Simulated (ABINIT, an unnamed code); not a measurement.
Two runs on LiCl (Fm-3m).

```xyz
2
Lattice="0.0000 2.5715 2.5715 2.5715 0.0000 2.5715 2.5715 2.5715 0.0000" Properties=species:S:1:pos:R:3 pbc="T T T"
Li    0.0000    0.0000    0.0000
Cl    2.5715    2.5715    2.5715
```

The cell and positions come from the Crystallography Open Database and are kept as given unless a step says otherwise.

The first (ABINIT, G0W0 on PBE, norm-conserving files, 6×6×6 mesh, 256 bands, screening to 283 eV, Godby-Needs plasmon pole) moved the gap on the mesh from 6.28 eV to 9.03 eV.

**Question.** What gap does the second give (ABINIT, G0W0 on PBE, norm-conserving files, 6×6×6 mesh, 622 bands, screening to 435.4 eV, Godby-Needs plasmon pole)?

9.07 eV, that is +0.04 eV from the first. More bands and a higher cutoff deepen the correlation part, unequally for the two edges.

In the G0W0 run levels were corrected at 1 k point alone, so a gap called «on the mesh» is the least over those, and an edge elsewhere would be missed.

Wall times in the study that this comes from, which may hold more runs than are used here (ABINIT, PBE, LiCl, 2 atoms, cutoff 33 Ha), all on 4 MPI ranks of Intel Xeon Platinum 8375C at 2.90GHz (Ice Lake), shared host:

| run | k-mesh | bands | screening cutoff | frequencies | wall time |
| --- | --- | --- | --- | --- | --- |
| SCF | 8×8×8 | – | – | – | 6.2 s |
| states at fixed density | 6×6×6 | 630 | – | – | 26 s |
| screening | 6×6×6 | 256 | 10.4 Ha | plasmon pole | 3.1 min |
| G0W0 self-energy | 6×6×6 | 256 | 10.4 Ha | plasmon pole | 33 s |
| screening | 6×6×6 | 622 | 16 Ha | plasmon pole | 20 min |
| G0W0 self-energy | 6×6×6 | 622 | 16 Ha | plasmon pole | 5.7 min |

Each time is that of one step. Some steps read the files of earlier runs, which need not all be listed here.

[Paths, hosts, dates, memory and timing lines, banners, echoed tables and standing remarks are left out of the program output.]

[Logs are printed without paths, hosts, clocks, repeated set-up lines and the standing remarks that a program may print on its own settings, such as how far it seeks lower states.]

[Runs of the session that timed out or met a known fault of the program may be left out.]

[Hosts, paths, dates, database ids (printed as entryN), source tags and the programs' standing remarks are cut or masked in the printed files.]

[G0W0 gaps are taken among the corrected bands and points alone; a level outside them can change the order at an edge.]

[Where the unnamed code stands beside ABINIT at settings called matched, ABINIT's density can come from a denser mesh and the files from another edition; pairs whose starting gaps differed by over 0.03 eV were left out, so agreement reads better than it is.]
